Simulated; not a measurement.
# AlP (F-43m): modes against biaxial strain in the (111) plane, part 3 of 3

Aim: how do the optical modes of AlP (F-43m) shift and split under this strain?

DFT LDA, scalar-relativistic, plane waves, PAW; PAW set soft_1.

So far, mean static dielectric tensor (ions relaxed, fixed cell): step 4 (modes at rest) 10.5; step 6 (strain 4 %) 11.0.

The database entry behind the starting cell differs from later determinations by our own check (0.1 to 0.3 % short, probably kX units), so it need not match the best structure at ambient conditions.

### 8. Modes of this member: biaxial strain of -4 % in the (111) plane

The zone-centre modes follow for biaxial strain of -4 % in the (111) plane, with the response to a field.

input.yaml

```yaml
crystal:
  lattice:
    - [0.1160042851, 2.7242753361, 2.7242753361]
    - [2.7242753361, 0.1160042851, 2.7242753361]
    - [2.7242753361, 2.7242753361, 0.1160042851]
  atoms:
    - { symbol: Al, position: [-0.0034755705, -0.0034755705, -0.0034755705] }
    - { symbol: P, position: [0.7534755705, 0.7534755705, 0.7534755705] }
kpoints:
  mp_grid: { grid: [12, 12, 12] }
hamiltonian:
  xc: lda
  pseudopotentials: { kind: paw, paw: { folder: soft_1 }, xc_functional: pbe }
scf:
  occupations: { method: fixed }
output:
  eigenvalues: true
phonons:
  method: dfpt
  dielectric: true
  rigid_motions: translations
```

Command:

```bash
$ dft run input.yaml --threads 4 --pin off --max-ram 10240MiB --backend cpu --events-out ev --progress --plain --runs-dir out
```

Numbers of over 12 decimals in the logs are rounded to 6 here.

What it wrote:

```text
[...]
Crystal: 2 atoms, lattice volume = 37.856 Å³
Basis set: ecut = 420 eV, 749 PW (Γ), exchange–correlation on 54×54×54 points (8 copies of the dense FFT grid, shifted against one another)
Bands: 8, of which v1, the nominal top of the filled ones, is band 4 counted from 1 (3 counted from 0)
Symmetry: 6 space group operations
k-points: 476 of 1728 (irreducible under 2 space group operations, time reversal used)
[...]
optical modes at Γ + LO–TO along q̂ = [1.0000, 0.0000, 0.0000]:
      ω (cm⁻¹)  modes    IR ((D/Å)²/amu)
[...]
optical modes at Γ + LO–TO along q̂ = [0.0000, 1.0000, 0.0000]:
      ω (cm⁻¹)  modes    IR ((D/Å)²/amu)
[...]
521.10      1             7.7228
  optical modes at Γ + LO–TO along q̂ = [0.0000, 0.0000, 1.0000]:
      ω (cm⁻¹)  modes    IR ((D/Å)²/amu)
        468.05      1             8.1029
        469.85      1             7.2969
        521.10      1             7.7228
[key lines of the parts left out:]
SCF converged after 8 iterations
Free energy (F): -1239.959515 eV
Fermi energy:    5.816044 eV
```

The job ended after 15 s (4 threads of Intel Xeon Platinum 8488C (Sapphire Rapids), shared host; peak memory 0.78 GiB).

This step gave:

- sum-rule residual before enforcement: 5.30e-5 eV/Å²
- miss of the charge sum rule: 0.001549 e
- estimated error of the dielectric tensor: 0.02763
- estimated error of the Born charges: 0.01075 e
- highest optical mode at the zone centre (no LO-TO term): 469.9 cm⁻¹
- lowest optical zone-centre mode: 467.1 cm⁻¹
- mean high-frequency dielectric constant: 8.395
- largest Born charge (third of the trace): 2.193 e
- mean static dielectric constant: 10.37
- top of the zone-centre spectrum with the field: 521.1 cm⁻¹

Without the LO-TO term. Patterns of degenerate modes are one choice out of their space. Modes at Γ, with each element's share of the kinetic energy:

```csv
mode,frequency (cm⁻¹),symmetry,Al %,P %
1,0.0,acoustic,47,53
2,0.0,acoustic,47,53
3,0.0,acoustic,47,53
4,467.1,A1,53,47
5,469.9,E,53,47
6,469.9,E,53,47
```

Transverse modes. Infrared lines, with heights relative to the strongest:

| position (cm⁻¹) | label | relative intensity |
| --- | --- | --- |
| 467 | A1 | 58 |
| 470 | E | 100 |

Without the LO-TO term the lowest optical mode is real, 467 cm⁻¹, and the highest lies at 469.9 cm⁻¹.

### 9. All members side by side

The members are set side by side, also those not shown above.

Stress is positive in compression; energies are extrapolated to zero smearing, and E0 is that at rest; the axis is the normal of the plane; the edges not held and the atoms are relaxed in each cell. State of the crystal along the series:

```csv
strain (%),in-plane stress (GPa),free strain along [111] (%),E - E0 (meV/atom),gap on mesh (eV),ε∞ along the axis,"ε∞ across the axis, mean",ε0 along the axis,"ε0 across the axis, mean","largest Born charge in size, a third of the trace (e)"
-4,8.524,2.405,40.87,0.9597,8.624,8.28,10.83,10.14,2.193
-3,6.244,1.784,22.68,1.105,8.525,8.264,10.72,10.18,2.197
-2,4.063,1.172,9.937,1.231,8.444,8.268,10.63,10.26,2.203
-1,1.98,0.5759,2.446,1.336,8.379,8.291,10.55,10.36,2.209
0,-0.003553,0,0,1.419,8.332,8.332,10.49,10.49,2.217
1,-1.881,-0.5613,2.386,1.356,8.293,8.394,10.43,10.66,2.227
2,-3.653,-1.1,9.383,1.289,8.27,8.473,10.39,10.86,2.237
3,-5.315,-1.617,20.76,1.222,8.26,8.571,10.35,11.1,2.249
4,-6.864,-2.111,36.27,1.157,8.262,8.687,10.32,11.38,2.262
```

Without the LO-TO term; optical modes are counted from below at rest and tracked from member to member by their patterns, and modes that stay within 0.3 cm⁻¹ of each other stand once; labels, where given, are those at rest; the edges not held and the atoms are relaxed in each cell. Optical modes along the series:

```csv
strain (%),"optical mode 1 T2, doublet (cm⁻¹)","optical mode 2 T2, singlet (cm⁻¹)"
-4,469.9,467.1
-3,463.5,459.3
-2,456.4,452.2
-1,448.6,445.8
0,440.1,440.1
1,431,435.2
2,421.4,431.1
3,411.2,427.6
4,400.7,424.7
```

Value and slope at zero strain of a cubic (a lower polynomial where under five rows exist) through the rows within 2 % of rest. Slopes at rest:

```csv
mode,frequency (cm⁻¹),shift per percent of strain (cm⁻¹),shift per GPa of compressive stress (cm⁻¹)
"optical mode 1 T2, doublet",440.1,-8.79,4.55
"optical mode 2 T2, singlet",440.1,-5.28,2.73
```

### 10. What came out

| Item | Value |
| --- | --- |
| members | 9 |
| highest optical mode at the zone centre (no LO-TO term), at rest | 440.1 cm⁻¹ |
| biaxial modulus in the (111) plane | 193 GPa |
| optical mode 1 T2, doublet, shift per percent | -8.79 cm⁻¹ |
| optical mode 2 T2, singlet, shift per percent | -5.28 cm⁻¹ |

What this shows: The stress changes by 1.93 GPa for each percent, a biaxial modulus of 193 GPa in the (111) plane. For each percent the free edge responds with -0.57 %. The strain lowers the symmetry: the level at 440.1 cm⁻¹ splits, into 469.9 and 467.1 cm⁻¹ at -4 %. The fastest shift in the table of slopes is -8.8 cm⁻¹ for each percent (optical mode 1 T2, doublet), or 4.5 cm⁻¹ for each GPa of compressive stress. For small strain, the measured shift of a line that Raman or infrared light can see, divided by its slope, estimates the stress, if the state of stress is of this kind. For infrared-active modes these slopes hold for the transverse lines; longitudinal ones carry the field and shift otherwise. These are harmonic frequencies at zero temperature: anharmonic shifts, linewidths and thermal expansion are left out. The PAW files were made for PBE; the program adapts parts of them to the functional of the run, but their partial waves stay those of PBE, an approximation that was not tested in this session. Only the zone centre was solved, so an instability at another wavevector cannot show here.

[Logs are printed without paths, hosts, clocks, repeated set-up lines and the standing remarks that a program may print on its own settings, such as how far it seeks lower states.]

[Hosts, paths, dates, database ids (printed as entryN), source tags and the programs' standing remarks are cut or masked in the printed files.]
